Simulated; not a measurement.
# V_Ga-H in GaN (P6_3mc), charge −2, part 2 of 2

One charge state (−2) of a complex in GaN (P6_3mc), run in a cell of 72 host atoms with 1 Ga taken out and 1 H put in.

Plane-wave PAW DFT, r2SCAN; relaxation and single points of a defect supercell at fixed charge in a uniform background.

So far. Step 2 (Geometry, r2SCAN): Neighbours of the added atoms: H72: N42 1.03, Ga40 2.46, Ga41 2.47 Å.

### Step 3. Levels and charges at this geometry

Level of this step: plane-wave PAW DFT, r2SCAN; single point of a charged defect supercell on the structure relaxed with r2SCAN; PAW set soft_1.

The relaxed structure is kept and the sampling changed to a 2×2×2 shifted mesh. This run also reports how far each state near the gap is spread.

The sampling is now a 2×2×2 shifted mesh.

Contents of qm2.point/input.yaml:

```yaml
crystal:
  checkpoint: "../qm2.relax.run"
  host: checkpoint
total_charge: -2
basis:
  ecutwfc: 500
  xc_grid: 2
hamiltonian:
  xc: r2scan
  pseudopotentials: { kind: paw, paw: { folder: soft_1 } }
kpoints:
  mp_grid: { grid: [2, 2, 2], shift: [0.5, 0.5, 0.5] }
scf:
  occupations: { method: fermi_dirac, width: 0.01 }
  max_iter: 80
output:
  forces: true
  eigenvalues: true
  charged_corrections:
    epsilon: [5.83, 5.83, 6.02]
    static_epsilon: [10.1, 10.1, 11.19]
    defect_position: [0.444444, 0.555556, 0.499553]
  eigenstates: { localisation: true }
  populations: true
checkpoint:
  read: "../qm2.relax.run"
  write: "../qm2.point.run"
  compress: false
  write_wavefunctions: false
  write_every: 100000
```

Started as:

```console
$ dft run input.yaml --threads 4 --pin off --max-ram 15073MiB --backend cpu --events-out ev --progress --plain --runs-dir out
```

Numbers of over 12 decimals in the logs are rounded to 6 here.

The log of the run:

```text
[...]
crystal.checkpoint: the structure is that of <dir>, a `relax` run, at its step 7: its result, under r2scan at a charge of -2 e; 72 atoms read, 0 with a starting moment; crystal.structure_sha256 for this input is
[...]
Crystal: 72 atoms, lattice volume = 818.845 Å³
Basis set: ecut = 500 eV, 20899 PW (Γ), exchange–correlation on 144×144×160 points (8 copies of the dense FFT grid, shifted against one another)
Bands: 391, of which v1, the nominal top of the filled ones, is band 319 counted from 1 (318 counted from 0)
Symmetry: 1 space group operations
[...]
k-points: 4 of 8 (time reversal used)
[...]
Stability of the state it starts from, as read at its close in the unpolarized treatment: not read negative (Ritz values of 1 − χ₀K, real part plus size of imaginary part, from 1.0 to 1.3, by its mixing steps under no symmetry)
[...]
SCF iter   7: F=-146550.976303 eV  HF=-146550.976303 eV  |F-HF|=2.17e-8  |Δ(HF+E_count)|=   3.60e-8  Δρ=2.97e-6  dr2=5.64e-8  dr2_τ=8.46e-9  ethr=1.57e-11  ⟨swp⟩=5.2  Hψ=5650  notcnv=0
SCF 1 converged in 7 iterations: F = -146550.976303 eV  dr2 = 5.64e-8
[...]
SCF converged after 7 iterations
Free energy (F): -146550.976303 eV
[...]
Internal energy: -146550.976303 eV  (E = F + TS)
E sigma→0 (E₀):  -146550.976303 eV
Fermi energy:    11.202828 eV
[...]
--- Forces (eV/Å), atoms counted from 1 ---
  atom   1  Ga    -0.01322855     0.00783507    -0.00372404
  atom   2  Ga     0.00531920     0.00712031    -0.00194471
  [... 8 atoms left out ...]
  atom  11  N     -0.03913501    -0.03446317    -0.02425839
  [... 1 atom left out ...]
  atom  13  Ga    -0.00327632     0.00621494    -0.00114972
  [... 12 atoms left out ...]
  atom  26  Ga     0.00387253     0.00318983    -0.00105078
  [... 7 atoms left out ...]
  atom  34  N      0.07158672    -0.04471960    -0.00792001
  [... 1 atom left out ...]
  atom  36  Ga    -0.00873977     0.00372307     0.01327317
  [... 2 atoms left out ...]
  atom  39  N     -0.02536693     0.01909498     0.06642408
  [... 2 atoms left out ...]
  atom  42  N      0.02742418    -0.05099636     0.02534342
  [... 14 atoms left out ...]
  atom  57  Ga     0.00494020    -0.01514541     0.00199747
  [... 14 atoms left out ...]
  atom  72  H      0.02797869     0.09333685    -0.01664545
  max |Σ_I F_I| component: 1.65e-3 eV/Å
[...]
F Makov-Payne    = n/a  (the rows are of the electrons' constant alone; dft place-levels tells what screens the charge)
[...]
--- Band table (eV) ---
[...]
[... further k-points left out ...]
--- Löwdin populations: 72 sites ---
  site symbol       q [e]
     0     Ga     12.1720
     1     Ga     12.1720
  [... 8 atoms left out ...]
    10      N      5.8765
  [... 1 atom left out ...]
    12     Ga     12.1717
  [... 12 atoms left out ...]
    25     Ga     12.1719
  [... 7 atoms left out ...]
    33      N      5.8758
  [... 1 atom left out ...]
    35     Ga     12.1717
  [... 2 atoms left out ...]
    38      N      5.8747
  [... 2 atoms left out ...]
    41      N      5.7876
  [... 14 atoms left out ...]
    56     Ga     12.1792
  [... 14 atoms left out ...]
    71      H      0.6692
  spilling = 0.001904 (of n_electrons = 638.000000)
```

Wall time 2.3 min (4 threads of Arm Neoverse V2, shared host); peak memory 7.1 GiB; 9.1 min of CPU time.

Under r2SCAN at a 2×2×2 shifted mesh the largest force component on this structure is 0.09 eV/Å.

States next to the filling edge at the first k-point, on the run's own zero (eigenstates.tsv). The participation number counts the atoms that a state is spread over, of 72; bands count from 0.

```tsv
spin	band	energy (eV)	occupation	participation	largest share on	share
both	313	8.623	2.00	36.0	N11	0.08
both	314	8.754	2.00	37.7	N11	0.08
both	315	8.819	2.00	40.5	N11	0.06
both	316	9.108	2.00	9.9	N11	0.22
both	317	9.704	2.00	5.1	N39	0.40
both	318	9.951	2.00	5.3	N34	0.34
both	319	13.055	0.00	67.4	N54	0.02
both	320	13.803	0.00	58.9	N62	0.03
both	321	13.904	0.00	59.6	N35	0.03
both	322	14.077	0.00	63.1	Ga25	0.02
both	323	14.122	0.00	61.6	Ga69	0.02
```

Under r2SCAN at the first k-point of a 2×2×2 shifted mesh, the highest filled state is spread over 5 of 72 atoms, and the lowest empty one, 3.10 eV above it, is spread over 67 of 72 atoms.

Valence electrons by atom (Löwdin), nearest atoms first, with the excess over far atoms of the same element, which can also hold differences between inequivalent host sites (the log counts sites from 0):

```tsv
atom	distance from the centre (Å)	electrons	excess
H72	0.95	0.669	-
N42	1.98	5.788	-0.049
N34	2.05	5.876	0.040
N11	2.06	5.877	0.040
N39	2.07	5.875	0.038
Ga13	3.11	12.172	0.001
Ga36	3.11	12.172	0.001
Ga26	3.12	12.172	0.002
```

From the caveats of place-levels on the r2SCAN run of this state at a 2×2×2 shifted mesh, each cut to its opening words:

- charge −2: it parts from the run at its places by a charge that spreads by about 1.9 Å along one vector (1.4 Å or more is wide), by its potential at epsilon [5.83, 5.83, [...]
- charge −2: its alignment with the host at atomic sites is doubtful: the mean over the far sites moves by +0.0727 eV from their farther parts to their nearer, more than [...]

### Step 4. Results

```json
{"charge": "−2", "total moment": "none, the run has no spin polarisation", "energy gained in the first finished relaxation of this state as set up": "2.51 eV, from the start as set up", "largest displacement from the places given at the start": "0.12 Å", "atoms nearest to the centre": "H 0.95, N 1.98, N 2.05, N 2.06, N 2.07, Ga 3.11, Ga 3.11, Ga 3.12, Ga 3.12, Ga 3.14, Ga 3.14, Ga 3.14, Ga 3.15, Ga 3.15 Å", "highest filled state at the first k-point": "spread over 5 of 72 atoms", "lowest empty state at the first k-point": "3.10 eV above it, spread over 67 of 72 atoms"}
```

At charge −2 the cell relaxes by 2.51 eV from its start (a figure that depends in part on that start) in its first finished relaxation; after the last one (r2SCAN) atoms stand up to 0.12 Å from the places given at the start; at the first k-point the highest filled state is spread over 5 of 72 atoms and the lowest empty one lies 3.10 eV above it. place-levels (r2SCAN) holds charge −2 at 0 μB (lowest) and 2 μB (2.64 eV over the lowest), and puts (−1/−2) at 1.38 eV above the valence top, with a gap of 2.35 eV. The energy fell by 2.510 eV from the randomly displaced start; against the sites as typed, N39 ends farthest off, by 0.12 Å, once the mean shift is taken out. Against a neutral run at the same places, place-levels reads the difference in charge as wide (1.90 Å where it is widest against the cell, wide from 1.43 Å); the carrier so read can be that of either run. Limits: r2SCAN makes the gap too small and tends to spread out bound carriers.

[Logs are printed without paths, hosts, clocks, repeated set-up lines and the standing remarks that a program may print on its own settings, such as how far it seeks lower states.]

[Hosts, paths, dates, database ids (printed as entryN), source tags and the programs' standing remarks are cut or masked in the printed files.]

[A defect's name tells the site on which it was built; relaxed atoms can leave that site.]

[For some hosts the program warned that the k-mesh of the response run may be too coarse for force constants and the static dielectric constant; such warnings are not shown here.]
